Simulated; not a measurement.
## CsBr (Pm-3m): F_Br, q = 0

Aim: the structure, spin and electronic states of F_Br in CsBr (Pm-3m) with charge 0. The model is a cell of 54 host atoms with 1 Br taken out and 1 F put in.

Calculated with an electronic-structure code; plane-wave PAW DFT, PBEsol and r2SCAN; relaxation and single points of a defect supercell.

## Step 1: The structure

The cell holds 54 atoms: 27 Cs, 26 Br and 1 F. Its edges and angles: a = 12.728 Å, b = 12.728 Å, c = 12.728 Å, α = 90.0°, β = 90.0°, γ = 90.0°. It derives from CsBr (space group Pm-3m). Nearest the centre at fractional (0.500, 0.500, 0.500): F28 at 0.00 Å, Cs53 at 3.67 Å, Cs35 at 3.67 Å, Cs51 at 3.67 Å, Cs47 at 3.67 Å, Cs29 at 3.67 Å, Cs33 at 3.67 Å, Cs45 at 3.67 Å.

As a file:

```xyz
54
Lattice="12.7279 0.0000 0.0000 0.0000 12.7279 0.0000 0.0000 0.0000 12.7279" Properties=species:S:1:pos:R:3 pbc="T T T"
Cs    0.0000    0.0000    0.0000
Br    2.1213    2.1213    2.1213
Cs    0.0000    0.0000    4.2426
Br    2.1213    2.1213    6.3640
Cs    0.0000    0.0000    8.4853
Br    2.1213    2.1213   10.6066
Cs    0.0000    4.2426    0.0000
Br    2.1213    6.3640    2.1213
Cs    0.0000    4.2426    4.2426
Br    2.1213    6.3640    6.3640
Cs    0.0000    4.2426    8.4853
Br    2.1213    6.3640   10.6066
Cs    0.0000    8.4853    0.0000
Br    2.1213   10.6066    2.1213
Cs    0.0000    8.4853    4.2426
Br    2.1213   10.6066    6.3640
Cs    0.0000    8.4853    8.4853
Br    2.1213   10.6066   10.6066
Cs    4.2426    0.0000    0.0000
Br    6.3640    2.1213    2.1213
Cs    4.2426    0.0000    4.2426
Br    6.3640    2.1213    6.3640
Cs    4.2426    0.0000    8.4853
Br    6.3640    2.1213   10.6066
Cs    4.2426    4.2426    0.0000
Br    6.3640    6.3640    2.1213
Cs    4.2426    4.2426    4.2426
F     6.3640    6.3640    6.3640
Cs    4.2426    4.2426    8.4853
Br    6.3640    6.3640   10.6066
Cs    4.2426    8.4853    0.0000
Br    6.3640   10.6066    2.1213
Cs    4.2426    8.4853    4.2426
Br    6.3640   10.6066    6.3640
Cs    4.2426    8.4853    8.4853
Br    6.3640   10.6066   10.6066
Cs    8.4853    0.0000    0.0000
Br   10.6066    2.1213    2.1213
Cs    8.4853    0.0000    4.2426
Br   10.6066    2.1213    6.3640
Cs    8.4853    0.0000    8.4853
Br   10.6066    2.1213   10.6066
Cs    8.4853    4.2426    0.0000
Br   10.6066    6.3640    2.1213
Cs    8.4853    4.2426    4.2426
Br   10.6066    6.3640    6.3640
Cs    8.4853    4.2426    8.4853
Br   10.6066    6.3640   10.6066
Cs    8.4853    8.4853    0.0000
Br   10.6066   10.6066    2.1213
Cs    8.4853    8.4853    4.2426
Br   10.6066   10.6066    6.3640
Cs    8.4853    8.4853    8.4853
Br   10.6066   10.6066   10.6066
```

Screening for the image-charge correction: ε∞ = 2.98, ε0 = 12.13, from a response run on this crystal (DFPT, PBEsol) at that run's own cell.

The cell's shortest repeat is 12.7 Å.

## Step 2: Geometry, PBEsol

Random displacements of about 0.05 Å break the site symmetry at the start, so that the relaxation can reach a distorted minimum if there is one. Forces are taken at one point at (¼, ¼, ¼).

q0.relax/input.yaml

```yaml
crystal:
  lattice:
    - [4.24264393, 0.0, 0.0]
    - [0.0, 4.24264393, 0.0]
    - [0.0, 0.0, 4.24264393]
  atoms:
    - { symbol: Cs, position: [0.0, 0.0, 0.0] }
    - { symbol: Br, position: [0.5, 0.5, 0.5] }
  supercell: [3, 3, 3]
  defects: [{ substitution: { at: 27, symbol: F } }]
basis:
  ecutwfc: 420
  xc_grid: 2
hamiltonian:
  xc: pbesol
  pseudopotentials: { kind: paw, paw: { folder: soft_1 }, xc_functional: pbe }
kpoints:
  mp_grid: { grid: [1, 1, 1], shift: [0.25, 0.25, 0.25] }
scf:
  occupations: { method: fixed }
  max_iter: 100
output:
  forces: true
  charged_corrections: { epsilon: 2.98, static_epsilon: 12.13 }
relax:
  f_tol: 0.02
  max_steps: 80
  random_displacement: { amplitude: 0.05, seed: 8108 }
checkpoint:
  write: "../q0.relax.run"
  compress: false
  write_wavefunctions: true
  write_every: 100000
```

Run with:

```bash
$ dft run input.yaml --threads 4 --pin off --max-ram 15073MiB --backend cpu --events-out ev --progress --plain --runs-dir out
```

Numbers of over 12 decimals in the logs are rounded to 6 here.

Log:

```text
[... repeated set-up lines and file paths are left out, and long positions are rounded to six places ...]
Engine: dft, aarch64-unknown-linux-gnu
Pseudopotentials: kind: paw
Pseudopotential: Cs, paw, valence charge 9, recommended cutoff 420 eV (normal), soft_1/Cs.paw
Pseudopotential: Br, paw, valence charge 7, recommended cutoff 420 eV (normal), soft_1/Br.paw
Pseudopotential: F, paw, valence charge 7, recommended cutoff 420 eV (normal), soft_1/F.paw
Functional definition: PBEsol
  exchange = pbesol_x
  correlation = pbesol_c
Crystal: 54 atoms, lattice volume = 2061.928 Å³
Basis set: ecut = 420 eV, 40339 PW (Γ), exchange–correlation on 180×180×180 points (8 copies of the dense FFT grid, shifted against one another)
Bands: 270, of which v1, the nominal top of the filled ones, is band 216 counted from 1 (215 counted from 0)
Symmetry: 1 space group operations
k-points: 1
Non-local potential: Cs, projectors of the file, l = 0: 3, l = 1: 2, l = 2: 2, l = 3: 2
Non-local potential: Br, projectors of the file, l = 0: 2, l = 1: 2, l = 2: 2
Non-local potential: F, projectors of the file, l = 0: 2, l = 1: 2, l = 2: 1
PAW form: soft (Blöchl's): semilocal exchange-correlation on the pseudo side does not see the compensation charge
PAW frozen core: Cs, regenerated for the run's functional, and the local potential with it (the file was generated under x = pbe(κ = 0.804, μ = 0.219515), c = pbe(β = 0.066725))
PAW frozen core: Br, regenerated for the run's functional, and the local potential with it (the file was generated under x = pbe(κ = 0.804, μ = 0.219515), c = pbe(β = 0.066725))
PAW frozen core: F, regenerated for the run's functional, and the local potential with it (the file was generated under x = pbe(κ = 0.804, μ = 0.219515), c = pbe(β = 0.066725))
PAW one-centre angular grid: Cs, 194 points (default); XC on 64 Gauss nodes
PAW one-centre angular grid: Br, 110 points (default); XC on 64 Gauss nodes
PAW one-centre angular grid: F, 110 points (default); XC on 64 Gauss nodes
Initial density: superposition of atomic densities (chi_scale 0.1, normalization cell, long waves kept (reshape's long-wave potential 0.24 eV rms))
Initial wavefunctions: pseudopotential atomic-orbital guess
Functional: x = pbesol(κ = 0.804, μ = 0.123457), c = pbesol(β = 0.046)
SCF iter   1: F=—  HF=-222911.991704 eV  |F-HF|=—  |Δ(HF+E_count)|=         —  Δρ=1.07e-1  dr2=4.44e2  ethr=3.10e-3  ⟨swp⟩=20.0  Hψ=2386  notcnv=0  defer=48
preconditioner: auto → Resta (q_TF=auto, 2.103 Å⁻¹)  ε∞=3.2  [insulator: Δε(μ)=0.096 eV  Ē_g=9.848 eV  n_scr=340 (ndim 8)  ℏωp=14.8 eV  f_vac=0.001  ε∞_Penn≈3.2]
SCF iter   2: F=—  HF=-222904.791123 eV  |F-HF|=—  |Δ(HF+E_count)|=    7.20e0  Δρ=8.05e-2  dr2=1.01e2  ethr=3.10e-3  ⟨swp⟩=10.0  Hψ=1989  notcnv=0  defer=52
SCF iter   3: F=—  HF=-222873.856412 eV  |F-HF|=—  |Δ(HF+E_count)|=    3.09e1  Δρ=3.53e-2  dr2=2.80e1  ethr=3.10e-3  ⟨swp⟩=6.0  Hψ=739  notcnv=0  defer=52
SCF iter   4: F=—  HF=-222863.890295 eV  |F-HF|=—  |Δ(HF+E_count)|=    9.97e0  Δρ=5.84e-3  dr2=1.51e0  ethr=3.10e-3  ⟨swp⟩=11.0  Hψ=645  notcnv=0  defer=50
SCF iter   5: F=—  HF=-222864.198767 eV  |F-HF|=—  |Δ(HF+E_count)|=   3.08e-1  Δρ=1.13e-2  dr2=2.75e0  ethr=3.49e-4  ⟨swp⟩=7.0  Hψ=607  notcnv=0  defer=51
SCF iter   6: F=—  HF=-222863.457808 eV  |F-HF|=—  |Δ(HF+E_count)|=   7.41e-1  Δρ=3.15e-3  dr2=4.40e-1  ethr=3.49e-4  ⟨swp⟩=4.0  Hψ=557  notcnv=0  defer=51
SCF iter   7: F=—  HF=-222863.330776 eV  |F-HF|=—  |Δ(HF+E_count)|=   1.27e-1  Δρ=4.53e-4  dr2=4.00e-2  ethr=1.02e-4  ⟨swp⟩=5.0  Hψ=491  notcnv=0  defer=52
SCF iter   8: F=—  HF=-222863.320913 eV  |F-HF|=—  |Δ(HF+E_count)|=   9.86e-3  Δρ=3.67e-4  dr2=7.74e-3  ethr=9.26e-6  ⟨swp⟩=7.0  Hψ=426  notcnv=0  defer=52
SCF iter   9: F=—  HF=-222863.318085 eV  |F-HF|=—  |Δ(HF+E_count)|=   2.83e-3  Δρ=5.62e-5  dr2=1.63e-4  ethr=1.79e-6  ⟨swp⟩=4.0  Hψ=487  notcnv=0  defer=52
SCF iter  10: F=—  HF=-222863.318065 eV  |F-HF|=—  |Δ(HF+E_count)|=   2.03e-5  Δρ=2.39e-5  dr2=1.60e-5  ethr=3.78e-8  ⟨swp⟩=4.0  Hψ=418  notcnv=0  defer=52
SCF iter  11: F=-222863.318062 eV  HF=-222863.318062 eV  |F-HF|=2.96e-7  |Δ(HF+E_count)|=   2.42e-6  Δρ=4.54e-6  dr2=5.58e-7  ethr=2.31e-9  ⟨swp⟩=7.0  Hψ=768  notcnv=0
SCF 1 converged in 11 iterations: F = -222863.318062 eV  dr2 = 5.58e-7
  greatest PAW one-centre occupation: 0.927 electrons in one spin orbital (limit 2), on the Cs atom at site 20 (counted from 0), in its partial waves of l = 0
relax step   1: F+E_penalty+E_count = -222863.31806203 eV  Δ(F+E_penalty+E_count) = +0.000e0 eV  max|allowed force component| = 1.895e-1 eV/Å  Δτ_max = 0.0000 Å  (11 SCF iters, dr2 threshold 1.00e-5 eV, accepted)
[... the SCF cycles and remarks between the steps are left out from here to the last step ...]
relax step   2: F+E_penalty+E_count = -222863.46327348 eV  Δ(F+E_penalty+E_count) = -1.452e-1 eV  max|allowed force component| = 8.580e-2 eV/Å  Δτ_max = 0.0916 Å  (6 SCF iters, dr2 threshold 2.24e-6 eV, accepted)
relax step   3: F+E_penalty+E_count = -222863.51141267 eV  Δ(F+E_penalty+E_count) = -4.814e-2 eV  max|allowed force component| = 2.552e-2 eV/Å  Δτ_max = 0.0814 Å  (7 SCF iters, dr2 threshold 4.60e-7 eV, accepted)
relax step   4: F+E_penalty+E_count = -222863.51407533 eV  Δ(F+E_penalty+E_count) = -2.663e-3 eV  max|allowed force component| = 1.910e-2 eV/Å  Δτ_max = 0.0248 Å  (7 SCF iters, accepted)
relax step   5: F+E_penalty+E_count = -222863.51652727 eV  Δ(F+E_penalty+E_count) = -2.452e-3 eV  max|allowed force component| = 2.940e-2 eV/Å  Δτ_max = 0.0527 Å  (6 SCF iters, accepted)
relax step   6: F+E_penalty+E_count = -222863.52294790 eV  Δ(F+E_penalty+E_count) = -6.421e-3 eV  max|allowed force component| = 4.907e-2 eV/Å  Δτ_max = 0.0760 Å  (6 SCF iters, dr2 threshold 4.84e-7 eV, accepted)
relax step   7: F+E_penalty+E_count = -222863.55568672 eV  Δ(F+E_penalty+E_count) = -3.274e-2 eV  max|allowed force component| = 8.551e-2 eV/Å  Δτ_max = 0.1989 Å  (6 SCF iters, dr2 threshold 2.41e-6 eV, accepted)
relax step   8: F+E_penalty+E_count = -222863.58411024 eV  Δ(F+E_penalty+E_count) = -2.842e-2 eV  max|allowed force component| = 7.999e-2 eV/Å  Δτ_max = 0.1950 Å  (6 SCF iters, dr2 threshold 7.31e-6 eV, accepted)
relax step   9: F+E_penalty+E_count = -222863.60383111 eV  Δ(F+E_penalty+E_count) = -1.972e-2 eV  max|allowed force component| = 9.225e-2 eV/Å  Δτ_max = 0.1529 Å  (6 SCF iters, dr2 threshold 5.60e-6 eV, accepted)
relax step  10: F+E_penalty+E_count = -222863.62640379 eV  Δ(F+E_penalty+E_count) = -2.257e-2 eV  max|allowed force component| = 5.601e-2 eV/Å  Δτ_max = 0.1929 Å  (6 SCF iters, dr2 threshold 7.45e-6 eV, accepted)
relax step  11: F+E_penalty+E_count = -222863.62887508 eV  Δ(F+E_penalty+E_count) = -2.471e-3 eV  max|allowed force component| = 1.145e-1 eV/Å  Δτ_max = 0.1666 Å  (7 SCF iters, dr2 threshold 1.16e-6 eV, accepted)
relax step  12: F+E_penalty+E_count = -222863.64695182 eV  Δ(F+E_penalty+E_count) = -1.808e-2 eV  max|allowed force component| = 3.601e-2 eV/Å  Δτ_max = 0.2000 Å  (6 SCF iters, dr2 threshold 4.83e-6 eV, accepted)
relax step  13: F+E_penalty+E_count = -222863.65214047 eV  Δ(F+E_penalty+E_count) = -5.189e-3 eV  max|allowed force component| = 8.453e-3 eV/Å  Δτ_max = 0.0938 Å  (7 SCF iters, accepted)
relax step  14: F+E_penalty+E_count = -222863.65146321 eV  Δ(F+E_penalty+E_count) = +6.773e-4 eV  max|allowed force component| = 2.586e-2 eV/Å  Δτ_max = 0.0643 Å  (7 SCF iters, rejected (line search))
SCF iter   1: F=—  HF=-222863.669592 eV  |F-HF|=—  |Δ(HF+E_count)|=         —  Δρ=1.75e-3  dr2=3.63e-2  ethr=7.20e-5  ⟨swp⟩=5.0  Hψ=567  notcnv=0  defer=51
SCF iter   2: F=—  HF=-222863.655840 eV  |F-HF|=—  |Δ(HF+E_count)|=   1.38e-2  Δρ=7.37e-4  dr2=6.26e-3  ethr=8.41e-6  ⟨swp⟩=2.0  Hψ=479  notcnv=0  defer=51
SCF iter   3: F=—  HF=-222863.653397 eV  |F-HF|=—  |Δ(HF+E_count)|=   2.44e-3  Δρ=2.47e-4  dr2=6.47e-4  ethr=1.45e-6  ⟨swp⟩=2.0  Hψ=433  notcnv=0  defer=49
SCF iter   4: F=—  HF=-222863.653243 eV  |F-HF|=—  |Δ(HF+E_count)|=   1.54e-4  Δρ=8.42e-5  dr2=3.51e-5  ethr=1.50e-7  ⟨swp⟩=2.0  Hψ=411  notcnv=0  defer=47
SCF iter   5: F=—  HF=-222863.652677 eV  |F-HF|=—  |Δ(HF+E_count)|=   5.66e-4  Δρ=9.52e-6  dr2=9.60e-7  ethr=8.12e-9  ⟨swp⟩=2.0  Hψ=388  notcnv=0  defer=47
SCF iter   6: F=-222863.652677 eV  HF=-222863.652677 eV  |F-HF|=3.64e-8  |Δ(HF+E_count)|=   2.64e-7  Δρ=1.22e-6  dr2=5.38e-8  ethr=2.31e-11  ⟨swp⟩=4.0  Hψ=868  notcnv=0
SCF 15 converged in 6 iterations: F = -222863.652677 eV  dr2 = 5.38e-8
relax step  15: F+E_penalty+E_count = -222863.65267730 eV  Δ(F+E_penalty+E_count) = -5.368e-4 eV  max|allowed force component| = 5.995e-3 eV/Å  Δτ_max = 0.0151 Å  (6 SCF iters, accepted)
NSCF: frozen V_eff on 1 k-points
the band table was solved once a step of the walk had ended and its energy, with any forces and stress, was formed, with the checks that follow a solve (1356 applications of the Hamiltonian). They found nothing against the state; [...]
SCF converged after 6 iterations
Free energy (F): -222863.652677 eV
Harris-Foulkes:  -222863.652677 eV  (|F-HF|=3.64e-8)
Internal energy: -222863.652677 eV  (E = F + TS)
E sigma→0 (E₀):  -222863.652677 eV
Fermi energy:    3.122909 eV
--- Per-component energies (eV) ---
  E_band       = -1506.764786
  E_kinetic    = 7541.479652
  E_local      = -10965.019596  (includes V_loc(G=0)·N_el)
  E_nonlocal   = 2078.364007
  E_hartree    = 3479.202647
  E_xc         = -9982.312856
  E_vxc        = -6685.766864  (∫ρ·V_xc dr)
  E_paw        = -193574.585671  (= ΣΔE_a)
  E_vpaw       = -434.229836  (= ΣTr[D̂ρ^β])
  E_aug_tail   = 0.000567  (compensation charges beyond the density's cutoff)
  E_ewald      = -21447.115341
  E_core_change = 6.333914  (= ΣΔE_core)
  E_smearing   = -0.000000  (= −TS)
  E_closure    = 0.000000  (closes the sum)
  Σ components = -222863.652677   (vs F -222863.652677, Δ=0.00e0)
--- Forces (eV/Å), atoms counted from 1 ---
  atom   1  Cs    -0.00083707     0.00099272     0.00092270
  atom   2  Br     0.00063121    -0.00110361    -0.00081141
  [... 24 atoms left out ...]
  atom  27  Cs    -0.00090979     0.00241100     0.00003945
  atom  28  F      0.00289672     0.00180970    -0.00159510
  atom  29  Cs    -0.00055273     0.00049251     0.00026349
  [... 3 atoms left out ...]
  atom  33  Cs    -0.00011715    -0.00070428     0.00059077
  atom  34  Br    -0.00033149     0.00047918     0.00009097
  atom  35  Cs     0.00063306    -0.00055962    -0.00041085
  [... 9 atoms left out ...]
  atom  45  Cs    -0.00080770     0.00426297     0.00381923
  [... 1 atom left out ...]
  atom  47  Cs     0.00010980     0.00099621    -0.00238688
  [... 3 atoms left out ...]
  atom  51  Cs    -0.00141049    -0.00599658     0.00162348
  [... 1 atom left out ...]
  atom  53  Cs    -0.00113481    -0.00107324    -0.00049956
  [... 1 atom left out ...]
  max |Σ_I F_I| component: 9.56e-5 eV/Å
--- Band table (eV) ---
  k-point 0: bands = ["-16.5913", "-16.5756", "-16.5750", "-16.5493", [... 262 left out ...] "10.0433", "10.0480", "10.0663", "10.0969"]
--- Relaxed structure (15 steps of the walk, 14 accepted, 0 SCFs on fresh bases) ---
  F+E_penalty+E_count = -222863.65267730 eV   max|allowed force component| = 5.995e-3 eV/Å
  atoms:
    - { symbol: Cs, position: [-0.001424, 0.001167, 0.001755] }
    - { symbol: Br, position: [0.167109, 0.167768, 0.168350] }
    [... 24 atoms left out ...]
    - { symbol: Cs, position: [0.361622, 0.349869, 0.350731] }
    - { symbol: F, position: [0.541555, 0.457142, 0.458426] }
    - { symbol: Cs, position: [0.326155, 0.327873, 0.674083] }
    [... 3 atoms left out ...]
    - { symbol: Cs, position: [0.326080, 0.673535, 0.328404] }
    - { symbol: Br, position: [0.496369, 0.822479, 0.503930] }
    - { symbol: Cs, position: [0.326721, 0.672945, 0.673571] }
    [... 9 atoms left out ...]
    - { symbol: Cs, position: [0.670510, 0.329005, 0.329563] }
    [... 1 atom left out ...]
    - { symbol: Cs, position: [0.649501, 0.349943, 0.638674] }
    [... 3 atoms left out ...]
    - { symbol: Cs, position: [0.649824, 0.638476, 0.350418] }
    [... 1 atom left out ...]
    - { symbol: Cs, position: [0.671952, 0.673672, 0.674303] }
    [... 1 atom left out ...]
```

Elapsed: 6.5 min, on 4 threads of Arm Neoverse V1, shared host; peak memory 3.1 GiB; 25 min of CPU time.

Relaxation path:

```csv
step,energy less that of the first step (eV),largest force component (eV/Å)
1,0.0000,0.1895
2,-0.1452,0.0858
3,-0.1934,0.0255
4,-0.1960,0.0191
5,-0.1985,0.0294
6,-0.2049,0.0491
7,-0.2376,0.0855
8,-0.2660,0.0800
9,-0.2858,0.0923
10,-0.3083,0.0560
11,-0.3108,0.1145
12,-0.3289,0.0360
13,-0.3341,0.0085
14,-0.3334,0.0259
15,-0.3346,0.0060
```

Relaxation step 14 was tried and not accepted.

The atoms that moved most (Å, from the sites as typed, ahead of the random displacement, the mean shift of all atoms taken out):

```csv
atom,dx,dy,dz,length
F28,0.532,-0.544,-0.535,0.930
Cs47,-0.216,0.213,-0.362,0.472
Cs27,0.363,0.212,0.215,0.472
Cs51,-0.212,-0.357,0.211,0.466
Br34,-0.043,-0.136,0.044,0.150
Br30,-0.043,0.044,-0.135,0.148
Br10,0.133,0.045,0.044,0.147
Cs53,0.070,0.091,0.091,0.147
```

The largest force component ends at 0.0060 eV/Å, within the tolerance of 0.02 eV/Å. The energy fell by 0.33 eV, counted from the randomly displaced start.

Neighbours of F28 at the end:

```csv
atom,distance (Å)
Cs45,2.836
Cs27,2.998
Cs47,3.002
Cs51,3.019
Br22,3.885
Br26,3.891
Br46,3.894
Cs29,4.214
Cs33,4.224
Cs53,4.231
```

(Continued in part 2 of 2.)

[Logs are printed without paths, hosts, clocks, repeated set-up lines and the standing remarks that a program may print on its own settings, such as how far it seeks lower states.]

[Hosts, paths, dates, database ids (printed as entryN), source tags and the programs' standing remarks are cut or masked in the printed files.]

[A defect's name tells the site on which it was built; relaxed atoms can leave that site.]

[For some hosts the program warned that the k-mesh of the response run may be too coarse for force constants and the static dielectric constant; such warnings are not shown here.]
